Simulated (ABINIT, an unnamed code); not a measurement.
# BeSe (F-43m): modes at Γ and the response to a field

Which modes does BeSe (F-43m) have at the zone centre?

Method: DFT PBE, scalar-relativistic, plane waves, SG15 norm-conserving pseudopotentials, in ABINIT 10.8.3.

The database entry behind the starting cell differs from later determinations by our own check (about 1.3 % short), so it need not match the best structure at ambient conditions.

## 1. The starting structure

The structure is cubic, space group F-43m (No. 216). Conventional cell: a = 5.070 Å, b = 5.070 Å, c = 5.070 Å, α = 90.00°, β = 90.00°, γ = 90.00°. Be has 4 Se at 2.20 Å nearest. Nearest to Se lie 4 Be at 2.20 Å. Farther neighbours and most contacts between anions are not listed.

## 2. A first look

A first run with smearing and empty bands tells whether the crystal has a gap, which decides between fixed occupations and smearing later on.

Input file probe.abi:

```
# ground state
tolvrs 1.0d-08
prtden 1
prtwf 1

# basis, mesh and filling
ecut 40.0
ngkpt 6 6 6
nshiftk 1
shiftk 0.0 0.0 0.0
istwfk *1
occopt 7
tsmear 0.005
nband 11
nstep 100
diemac 9.0
prtebands 0
prtgsr 0
useylm 1

# cell and atoms
acell 6.774727458 6.774727458 6.774727458
rprim 
    -0.7071067812 0.0 0.7071067812
    0.0 0.7071067812 0.7071067812
    -0.7071067812 0.7071067812 0.0
ntypat 2
znucl 4 34
natom 2
typat 1 2
xred 
    0.0 0.0 0.0
    0.25 0.25 0.25
pp_dirpath "./pseudo"
pseudos "Be.upf, Se.upf"
```

Run with:

```sh
> OMP_NUM_THREADS=1 mpirun -n 2 abinit probe.abi > probe.log
```

Numbers of over 12 decimals in the logs are rounded to 6 here.

probe.abo, the main output file:

```text
[banners, grids, parts of the stress and lines that vanish by symmetry left out]
- input  file    -> probe.abi
- output file    -> probe.abo
- root for input  files -> probei
[...]
Symmetries : space group F-4 3 m (#216); Bravais cF (face-center cubic)
[...]
mpw =        2698          nfft =       64000          nkpt =          16
[...]
== DATASET  1 ==================================================================
[...]
cutoff_energies: {ecut:  40.0, pawecutdg:  -1.0, }
[...]
ETOT  1  -22.798600806689    -2.280E+01 3.960E-02 1.622E+01
 ETOT  2  -22.816071185382    -1.747E-02 4.466E-03 4.193E-01
 ETOT  3  -22.816100259789    -2.907E-05 3.517E-04 6.203E-03
 ETOT  4  -22.816100522459    -2.627E-07 1.330E-04 5.398E-04
 ETOT  5  -22.816100556089    -3.363E-08 1.362E-04 3.509E-05
 ETOT  6  -22.816100557449    -1.360E-09 1.324E-04 1.197E-06
 ETOT  7  -22.816100557526    -7.712E-11 1.247E-04 1.642E-08
 ETOT  8  -22.816100557526     4.263E-14 1.036E-04 6.214E-10
 At SCF step    8       vres2   =  6.21E-10 < tolvrs=  1.00E-08 =>converged.
[...]
sigma(1 1)= -1.89365359E-04  sigma(3 2)=  0.00000000E+00
  sigma(2 2)= -1.89365359E-04  sigma(3 1)=  0.00000000E+00
  sigma(3 3)= -1.89365359E-04  sigma(2 1)=  0.00000000E+00
[...]
convergence: {deltae:  4.263E-14, res2:  6.214E-10, residm:  1.036E-04, diffor: null, }
etotal    :  -2.28161006E+01
[...]
sigma(1 1)= -1.89365359E-04  sigma(3 2)=  0.00000000E+00
  sigma(2 2)= -1.89365359E-04  sigma(3 1)=  0.00000000E+00
  sigma(3 3)= -1.89365359E-04  sigma(2 1)=  0.00000000E+00
[...]
- sigma(1 1)= -5.57132121E+00  sigma(3 2)=  0.00000000E+00
- sigma(2 2)= -5.57132121E+00  sigma(3 1)=  0.00000000E+00
- sigma(3 3)= -5.57132121E+00  sigma(2 1)=  0.00000000E+00
[...]
fcart     -0.0000000000E+00 -0.0000000000E+00 -0.0000000000E+00
           strten     -1.8936535911E-04 -1.8936535911E-04 -1.8936535911E-04
================================================================================

[key lines of the parts left out:]
pressure_GPa:   5.5713E+00
```

Wall time 14 s (2 MPI ranks of Arm Neoverse N1, shared host); 27 s of CPU time.

Read from the output:

```
volume per atom   : 16.29 Å³
pressure          : 5.571 GPa
gap on the k-mesh : 2.512 eV
```

A gap of 2.5 eV opens on this mesh, so the crystal is taken as an insulator; the printed pressure holds the stress of the finite basis too.

## 3. Relaxing the cell and atoms

Frequencies change by per cents with a per cent of volume, so the structure is first brought to rest at this level of theory.

Input file relax.abi:

```
# relaxation
ionmov 2
optcell 2
ecutsm 0.5
dilatmx 1.08
ntime 40
tolmxf 2.0d-06
tolvrs 1.0d-14
prtwf 0
prtden 0
chksymtnons 0

# basis, mesh and filling
ecut 40.0
ngkpt 6 6 6
nshiftk 1
shiftk 0.0 0.0 0.0
istwfk *1
occopt 1
nband 5
nstep 100
diemac 9.0
prtebands 0
prtgsr 0
useylm 1

# cell and atoms
acell 6.774727458 6.774727458 6.774727458
rprim 
    -0.7071067812 0.0 0.7071067812
    0.0 0.7071067812 0.7071067812
    -0.7071067812 0.7071067812 0.0
ntypat 2
znucl 4 34
natom 2
typat 1 2
xred 
    0.0 0.0 0.0
    0.25 0.25 0.25
pp_dirpath "./pseudo"
pseudos "Be.upf, Se.upf"
```

Run with:

```sh
> OMP_NUM_THREADS=1 mpirun -n 2 abinit relax.abi > relax.log
```

relax.abo, the main output file:

```text
[banners, grids, parts of the stress and lines that vanish by symmetry left out]
- input  file    -> relax.abi
- output file    -> relax.abo
- root for input  files -> relaxi
[...]
Symmetries : space group F-4 3 m (#216); Bravais cF (face-center cubic)
[...]
mpw =        3383          nfft =       91125          nkpt =          16
[...]
== DATASET  1 ==================================================================
[...]
cutoff_energies: {ecut:  40.0, pawecutdg:  -1.0, }
[...]
ETOT  1  -22.793042906656    -2.279E+01 3.299E-02 2.425E+01
 ETOT  2  -22.816070914700    -2.303E-02 1.043E-05 6.040E-01
 ETOT  3  -22.816097372465    -2.646E-05 4.286E-07 3.569E-02
 ETOT  4  -22.816100291386    -2.919E-06 2.426E-08 8.726E-04
 ETOT  5  -22.816100335768    -4.438E-08 3.751E-10 1.755E-05
[...]
At SCF step   11       vres2   =  1.14E-16 < tolvrs=  1.00E-14 =>converged.
[...]
sigma(1 1)= -1.89417165E-04  sigma(3 2)=  0.00000000E+00
  sigma(2 2)= -1.89417165E-04  sigma(3 1)=  0.00000000E+00
  sigma(3 3)= -1.89417165E-04  sigma(2 1)=  0.00000000E+00
[...]
convergence: {deltae: -3.624E-13, res2:  1.144E-16, residm:  5.605E-21, diffor: null, }
etotal    :  -2.28161003E+01
[...]
ETOT  1  -22.816404805509    -2.282E+01 6.168E-10 5.021E+00
[...]
At SCF step   10       vres2   =  1.72E-15 < tolvrs=  1.00E-14 =>converged.
[...]
sigma(1 1)= -1.35469087E-04  sigma(3 2)=  0.00000000E+00
  sigma(2 2)= -1.35469087E-04  sigma(3 1)=  0.00000000E+00
  sigma(3 3)= -1.35469087E-04  sigma(2 1)=  0.00000000E+00
[...]
convergence: {deltae: -5.151E-13, res2:  1.718E-15, residm:  1.113E-20, diffor: null, }
etotal    :  -2.28167113E+01
[...]
ETOT  1  -22.815311483255    -2.282E+01 4.226E-09 3.474E+01
[...]
At SCF step   11       vres2   =  3.85E-17 < tolvrs=  1.00E-14 =>converged.
[...]
sigma(1 1)= -8.39773022E-06  sigma(3 2)=  0.00000000E+00
  sigma(2 2)= -8.39773022E-06  sigma(3 1)=  0.00000000E+00
  sigma(3 3)= -8.39773022E-06  sigma(2 1)=  0.00000000E+00
[...]
convergence: {deltae:  3.553E-15, res2:  3.850E-17, residm:  2.873E-21, diffor: null, }
etotal    :  -2.28174268E+01
[...]
ETOT  1  -22.817420010931    -2.282E+01 5.560E-11 1.603E-01
[...]
At SCF step   10       vres2   =  9.13E-17 < tolvrs=  1.00E-14 =>converged.
[...]
sigma(1 1)= -4.34855502E-07  sigma(3 2)=  0.00000000E+00
  sigma(2 2)= -4.34855502E-07  sigma(3 1)=  0.00000000E+00
  sigma(3 3)= -4.34855502E-07  sigma(2 1)=  0.00000000E+00
[...]
convergence: {deltae:  9.948E-14, res2:  9.132E-17, residm:  1.135E-21, diffor: null, }
etotal    :  -2.28174300E+01
[...]
ETOT  1  -22.817429971178    -2.282E+01 7.681E-12 4.798E-04
[...]
ETOT  7  -22.817430001101     4.690E-13 3.779E-18 9.638E-13
 ETOT  8  -22.817430001102    -6.359E-13 1.263E-19 5.233E-15
 At SCF step    8       vres2   =  5.23E-15 < tolvrs=  1.00E-14 =>converged.
[...]
sigma(1 1)= -1.51710769E-09  sigma(3 2)=  0.00000000E+00
  sigma(2 2)= -1.51710769E-09  sigma(3 1)=  0.00000000E+00
  sigma(3 3)= -1.51710769E-09  sigma(2 1)=  0.00000000E+00
[...]
convergence: {deltae: -6.359E-13, res2:  5.233E-15, residm:  1.263E-19, diffor: null, }
etotal    :  -2.28174300E+01
[...]
At Broyd/MD step   5, gradients are converged :
[...]
sigma(1 1)= -1.51710769E-09  sigma(3 2)=  0.00000000E+00
  sigma(2 2)= -1.51710769E-09  sigma(3 1)=  0.00000000E+00
  sigma(3 3)= -1.51710769E-09  sigma(2 1)=  0.00000000E+00
[...]
- sigma(1 1)= -4.46348492E-05  sigma(3 2)=  0.00000000E+00
- sigma(2 2)= -4.46348492E-05  sigma(3 1)=  0.00000000E+00
- sigma(3 3)= -4.46348492E-05  sigma(2 1)=  0.00000000E+00
[...]
fcart     -0.0000000000E+00 -0.0000000000E+00 -0.0000000000E+00
           strten     -1.5171076899E-09 -1.5171076899E-09 -1.5171076886E-09
================================================================================

[key lines of the parts left out:]
pressure_GPa:   4.4635E-05
Total energy (etotal) [Ha]= -2.28174300011018E+01
```

Wall time 54 s (2 MPI ranks).

The steps of the relaxation:

```tsv
step	energy less that of the first step (eV)	largest force (eV/Å)	volume (Å³)
1	0.0000	0.0000	32.58
2	-0.0166	0.0000	33.14
3	-0.0361	0.0000	34.66
4	-0.0362	0.0000	34.77
5	-0.0362	0.0000	34.77
```

```tsv
conventional cell, symmetrised	before	after	change
a (Å)	5.070	5.181	+2.2 %
b (Å)	5.070	5.181	+2.2 %
c (Å)	5.070	5.181	+2.2 %
volume (Å³/atom)	16.29	17.39	+6.7 %
```

Final coordinates:

```cif
data_structure
_symmetry_space_group_name_H-M 'P 1'
_symmetry_Int_Tables_number 1
_cell_length_a 3.6638
_cell_length_b 3.6638
_cell_length_c 3.6638
_cell_angle_alpha 60.000
_cell_angle_beta 60.000
_cell_angle_gamma 60.000
_cell_volume 34.77
loop_
_atom_site_label
_atom_site_type_symbol
_atom_site_fract_x
_atom_site_fract_y
_atom_site_fract_z
_atom_site_occupancy
Be1 Be 0.00000 0.00000 0.00000 1
Se2 Se 0.25000 0.25000 0.25000 1
```

Numbers from this step:

```
volume per atom : 17.39 Å³
pressure        : 4.46e-5 GPa
```

The volume changes by +6.7 % in this run and stands +6.7 % from the first cell.

## 4. Ground state

First-order wavefunctions inherit every error of the ground state, hence the very tight tolvrs.

Input file gs.abi:

```
# ground state
tolvrs 1.0d-16
prtden 1
prtwf 1

# basis, mesh and filling
ecut 40.0
ngkpt 8 8 8
nshiftk 1
shiftk 0.0 0.0 0.0
istwfk *1
occopt 1
nband 5
nstep 100
diemac 9.0
prtebands 0
prtgsr 0
useylm 1

# cell and atoms
acell 6.923491482 6.923491482 6.923491482
rprim 
    -0.7071067812 0.0 0.7071067812
    0.0 0.7071067812 0.7071067812
    -0.7071067812 0.7071067812 0.0
ntypat 2
znucl 4 34
natom 2
typat 1 2
xred 
    0.0 0.0 0.0
    0.25 0.25 0.25
pp_dirpath "./pseudo"
pseudos "Be.upf, Se.upf"
```

Run with:

```sh
> OMP_NUM_THREADS=1 mpirun -n 2 abinit gs.abi > gs.log
```

gs.abo, the main output file:

```text
[banners, grids, parts of the stress and lines that vanish by symmetry left out]
- input  file    -> gs.abi
- output file    -> gs.abo
- root for input  files -> gsi
[...]
Symmetries : space group F-4 3 m (#216); Bravais cF (face-center cubic)
[...]
mpw =        2874          nfft =       64000          nkpt =          29
[...]
== DATASET  1 ==================================================================
[...]
cutoff_energies: {ecut:  40.0, pawecutdg:  -1.0, }
[...]
ETOT  1  -22.804348193398    -2.280E+01 5.740E-02 1.366E+01
 ETOT  2  -22.817527216120    -1.318E-02 8.848E-05 4.915E-01
 ETOT  3  -22.817567815349    -4.060E-05 7.704E-07 3.476E-02
 ETOT  4  -22.817571242584    -3.427E-06 3.360E-08 7.123E-04
 ETOT  5  -22.817571271237    -2.865E-08 2.917E-10 3.838E-05
[...]
ETOT 11  -22.817571272444     2.416E-13 7.191E-21 2.722E-16
 ETOT 12  -22.817571272444    -3.837E-13 5.140E-23 1.423E-18
 At SCF step   12       vres2   =  1.42E-18 < tolvrs=  1.00E-16 =>converged.
[...]
sigma(1 1)=  1.24493474E-06  sigma(3 2)=  0.00000000E+00
  sigma(2 2)=  1.24493474E-06  sigma(3 1)=  0.00000000E+00
  sigma(3 3)=  1.24493474E-06  sigma(2 1)=  0.00000000E+00
[...]
convergence: {deltae: -3.837E-13, res2:  1.423E-18, residm:  5.140E-23, diffor: null, }
etotal    :  -2.28175713E+01
[...]
sigma(1 1)=  1.24493474E-06  sigma(3 2)=  0.00000000E+00
  sigma(2 2)=  1.24493474E-06  sigma(3 1)=  0.00000000E+00
  sigma(3 3)=  1.24493474E-06  sigma(2 1)=  0.00000000E+00
[...]
- sigma(1 1)=  3.66272447E-02  sigma(3 2)=  0.00000000E+00
- sigma(2 2)=  3.66272447E-02  sigma(3 1)=  0.00000000E+00
- sigma(3 3)=  3.66272447E-02  sigma(2 1)=  0.00000000E+00
[...]
fcart     -0.0000000000E+00 -0.0000000000E+00 -0.0000000000E+00
           strten      1.2449347429E-06  1.2449347429E-06  1.2449347429E-06
================================================================================

[key lines of the parts left out:]
pressure_GPa:  -3.6627E-02
```

It took 18 s on 2 MPI ranks.

This step gave:

| Quantity | Value |
| --- | --- |
| pressure | -0.03663 GPa |

The cell stands at -0.037 GPa, close enough for phonons.

## 5. The gap at rest

Empty bands on the ground state's density check that the gap assumed so far is there in this cell.

Input file gap.abi:

```
# empty bands on the ground state's density
iscf -2
getden_filepath "gso_DEN"
tolwfr 1.0d-12
nbdbuf 2
prtwf 0

# basis, mesh and filling
ecut 40.0
ngkpt 8 8 8
nshiftk 1
shiftk 0.0 0.0 0.0
istwfk *1
occopt 1
nband 9
nstep 100
diemac 9.0
prtebands 0
prtgsr 0
useylm 1

# cell and atoms
acell 6.923491482 6.923491482 6.923491482
rprim 
    -0.7071067812 0.0 0.7071067812
    0.0 0.7071067812 0.7071067812
    -0.7071067812 0.7071067812 0.0
ntypat 2
znucl 4 34
natom 2
typat 1 2
xred 
    0.0 0.0 0.0
    0.25 0.25 0.25
pp_dirpath "./pseudo"
pseudos "Be.upf, Se.upf"
```

Run with:

```sh
> OMP_NUM_THREADS=1 mpirun -n 2 abinit gap.abi > gap.log
```

gap.abo, the main output file:

```text
[banners, grids, parts of the stress and lines that vanish by symmetry left out]
- input  file    -> gap.abi
- output file    -> gap.abo
- root for input  files -> gapi
[...]
Symmetries : space group F-4 3 m (#216); Bravais cF (face-center cubic)
[...]
mpw =        2874          nfft =       64000          nkpt =          29
[...]
== DATASET  1 ==================================================================
[...]
cutoff_energies: {ecut:  40.0, pawecutdg:  -1.0, }
[...]
-outvars: echo values of variables after computation
            acell      6.9234914820E+00  6.9234914820E+00  6.9234914820E+00 Bohr
================================================================================
```

Wall time 12 s (2 MPI ranks).

This step gave:

- gap on the k-mesh: 2.659 eV

In this cell the gap on the mesh is 2.7 eV, indirect (smallest direct 4.2 eV), so fixed occupations hold.

## 6. Zone-centre response

The derivative of the wavefunctions by k comes first, since the response to a field is built on it; then the field and the displacements that symmetry doesn't supply are solved at q = 0.

It reads the wavefunctions written in step 4.

Input file dfpt_gamma.abi:

```
ndtset 2

# common to the responses
getwfk_filepath "gso_WFK"
kptopt 2
nqpt 1
qpt 0.0 0.0 0.0
asr 0
chneut 0

# d/dk
rfelfd1 2
rfdir1 1 1 1
iscf1 -3
tolwfr1 1.0d-20

# displacements, field
rfphon2 1
rfatpol2 1 2
rfdir2 1 1 1
rfelfd2 3
getddk2 1
tolvrs2 1.0d-10
prtwf2 0

# basis, mesh and filling
ecut 40.0
ngkpt 8 8 8
nshiftk 1
shiftk 0.0 0.0 0.0
istwfk *1
occopt 1
nband 5
nstep 100
diemac 9.0
prtebands 0
prtgsr 0
useylm 1

# cell and atoms
acell 6.923491482 6.923491482 6.923491482
rprim 
    -0.7071067812 0.0 0.7071067812
    0.0 0.7071067812 0.7071067812
    -0.7071067812 0.7071067812 0.0
ntypat 2
znucl 4 34
natom 2
typat 1 2
xred 
    0.0 0.0 0.0
    0.25 0.25 0.25
pp_dirpath "./pseudo"
pseudos "Be.upf, Se.upf"
```

Run with:

```sh
> OMP_NUM_THREADS=1 mpirun -n 2 abinit dfpt_gamma.abi > dfpt_gamma.log
```

dfpt_gamma.abo, the main output file:

```text
[banners, grids, parts of the stress and lines that vanish by symmetry left out]
- input  file    -> dfpt_gamma.abi
- output file    -> dfpt_gamma.abo
- root for input  files -> dfpt_gammai
[...]
DATASET    1 : space group F-4 3 m (#216); Bravais cF (face-center cubic)
[...]
nfft =       64000          nkpt =         260
[...]
DATASET    2 : space group F-4 3 m (#216); Bravais cF (face-center cubic)
[...]
nfft =       64000          nkpt =         260
[...]
== DATASET  1 ==================================================================
[...]
cutoff_energies: {ecut:  40.0, pawecutdg:  -1.0, }
[...]
- 34.00000   6.00000  150415                  znucl, zion, pspdat
[...]
Perturbation : derivative vs k along direction   1
[...]
-ETOT  1  -14.438425273654     -1.444E+01 1.589E-01 0.000E+00
 ETOT  2  -14.448789779473     -1.036E-02 4.154E-04 0.000E+00
 ETOT  3  -14.448797938837     -8.159E-06 1.867E-06 0.000E+00
 ETOT  4  -14.448797954703     -1.587E-08 5.788E-09 0.000E+00
 ETOT  5  -14.448797954748     -4.470E-11 2.675E-11 0.000E+00
[...]
At SCF step   10   max residual=  9.98E-21 < tolwfr=  1.00E-20 =>converged.
[...]
Perturbation : derivative vs k along direction   2
[...]
-ETOT  1  -14.438451171001     -1.444E+01 1.709E-01 0.000E+00
[...]
At SCF step   10   max residual=  9.98E-21 < tolwfr=  1.00E-20 =>converged.
[...]
Perturbation : derivative vs k along direction   3
[...]
-ETOT  1  -14.438425272401     -1.444E+01 1.589E-01 0.000E+00
[...]
At SCF step   10   max residual=  9.98E-21 < tolwfr=  1.00E-20 =>converged.
[...]
1        1       2.0756660786    0.0000000000
     1        2      -1.0378330393    0.0000000000
     1        3      -1.0378330393   -0.0000000000
     2        1      -1.0378330393    0.0000000000
     2        2       2.0756660786   -0.0000000000
     2        3       1.0378330393    0.0000000000
     3        1      -1.0378330393   -0.0000000000
     3        2       1.0378330393    0.0000000000
     3        3       2.0756660786    0.0000000000
[...]
== DATASET  2 ==================================================================
[...]
cutoff_energies: {ecut:  40.0, pawecutdg:  -1.0, }
[...]
Perturbation : displacement of atom   1   along direction   1
[...]
-ETOT  1   5.185409     -1.938E+03 4.322E+01 1.128E+03
[...]
At SCF step    9       vres2   =  9.16E-11 < tolvrs=  1.00E-10 =>converged.
[...]
Perturbation : displacement of atom   2   along direction   1
[...]
-ETOT  1   3.777000     -2.150E+02 1.258E+00 6.374E+02
[...]
At SCF step    9       vres2   =  5.25E-11 < tolvrs=  1.00E-10 =>converged.
[...]
Perturbation : homogeneous electric field along direction   1
[...]
-ETOT  1  -109.74905532715     -1.097E+02 5.414E+00 3.435E+04
[...]
ETOT  9  -117.63797716120     -1.238E-11 6.523E-14 2.651E-09
 ETOT 10  -117.63797716120     -4.832E-13 9.611E-16 3.251E-11
 At SCF step   10       vres2   =  3.25E-11 < tolvrs=  1.00E-10 =>converged.
[...]
Dielectric tensor, in cartesian coordinates,
[...]
1    4   1    4         6.0991319705        -0.0000000000
   1    4   2    4        -0.0000000000        -0.0000000000
   1    4   3    4         0.0000000000        -0.0000000000
   2    4   1    4        -0.0000000000        -0.0000000000
   2    4   2    4         6.0991319705        -0.0000000000
   2    4   3    4        -0.0000000000        -0.0000000000
   3    4   1    4         0.0000000000        -0.0000000000
   3    4   2    4        -0.0000000000        -0.0000000000
   3    4   3    4         6.0991319705        -0.0000000000
  Effective charges, in cartesian coordinates,
[...]
1    1   1    4         1.5647027532         0.0000000000
   2    1   1    4         0.0000000000         0.0000000000
   3    1   1    4        -0.0000000000         0.0000000000
   1    2   1    4        -1.5776359038         0.0000000000
   2    2   1    4        -0.0000000000         0.0000000000
[...]
Effective charges, in cartesian coordinates,
[...]
2    4   1    2        -0.0000000000         0.0000000000
   3    4   1    2         0.0000000000         0.0000000000
   1    4   2    2        -0.0000000000         0.0000000000
   2    4   2    2        -1.5776358657         0.0000000000
   3    4   2    2         0.0000000000         0.0000000000
   1    4   3    2         0.0000000000         0.0000000000
   2    4   3    2        -0.0000000000         0.0000000000
   3    4   3    2        -1.5776358657         0.0000000000
  Phonon wavevector (reduced coordinates) :  0.00000  0.00000  0.00000
 Phonon energies in Hartree :
[...]
Phonon frequencies in cm-1    :
-  3.951635E+00  3.951635E+00  3.951635E+00  4.924612E+02  4.924612E+02
-  4.924612E+02
  Phonon at Gamma, with non-analyticity in the
[...]
Phonon energies in Hartree :
[...]
Phonon frequencies in cm-1    :
-  3.951635E+00  3.951635E+00  3.993789E+00  4.924612E+02  4.924612E+02
-  5.593365E+02
  Phonon at Gamma, with non-analyticity in the
[...]
Phonon energies in Hartree :
[...]
Phonon frequencies in cm-1    :
-  3.951635E+00  3.951635E+00  3.993789E+00  4.924612E+02  4.924612E+02
-  5.593365E+02
  Phonon at Gamma, with non-analyticity in the
[...]
Phonon energies in Hartree :
[...]
Phonon frequencies in cm-1    :
-  3.951635E+00  3.951635E+00  3.993789E+00  4.924612E+02  4.924612E+02
-  5.593365E+02
[...]
fcart2     0.0000000000E+00  0.0000000000E+00  0.0000000000E+00
           strten2     0.0000000000E+00  0.0000000000E+00  0.0000000000E+00
================================================================================
```

It took 8.2 min on 2 MPI ranks.

This step gave:

```yaml
miss_of_the_charge_sum_rule: 0.01293 e
largest_acoustic_frequency_at_the_zone_centre_before_the_sum_rule: 3.95 cm⁻¹
highest_optical_zone_centre_mode_no_lo_to_term: 492.5 cm⁻¹
lowest_optical_zone_centre_mode: 492.5 cm⁻¹
mean_high_frequency_dielectric_constant: 6.099
largest_born_charge_in_size_third_of_the_trace: 1.578 e
```

Born charge (rows field, columns displacement), before the sum rule (e), principal values of the symmetric part by kind of site:

```tsv
atom	atoms with these values	low	middle	high	mean
Be1	1	1.56	1.56	1.56	1.56
Se2	1	-1.58	-1.58	-1.58	-1.58
```

In full for Se2:

```
-1.58  0.00  0.00
 0.00 -1.58  0.00
 0.00  0.00 -1.58
```

High-frequency dielectric tensor:

```
6.10 0.00 0.00
0.00 6.10 0.00
0.00 0.00 6.10
```

The acoustic modes at Γ come out as far as 4.0 cm⁻¹ from zero, where they should vanish, a small numerical error; the Born charges miss their sum rule by 0.013 e, which is good.

(Continued in part 2 of 3.)

[Host names and launcher messages were left out of these logs when they were recorded.]

[Logs are printed without paths, hosts, clocks, repeated set-up lines and the standing remarks that a program may print on its own settings, such as how far it seeks lower states.]

[Hosts, paths, dates, database ids (printed as entryN), source tags and the programs' standing remarks are cut or masked in the printed files.]
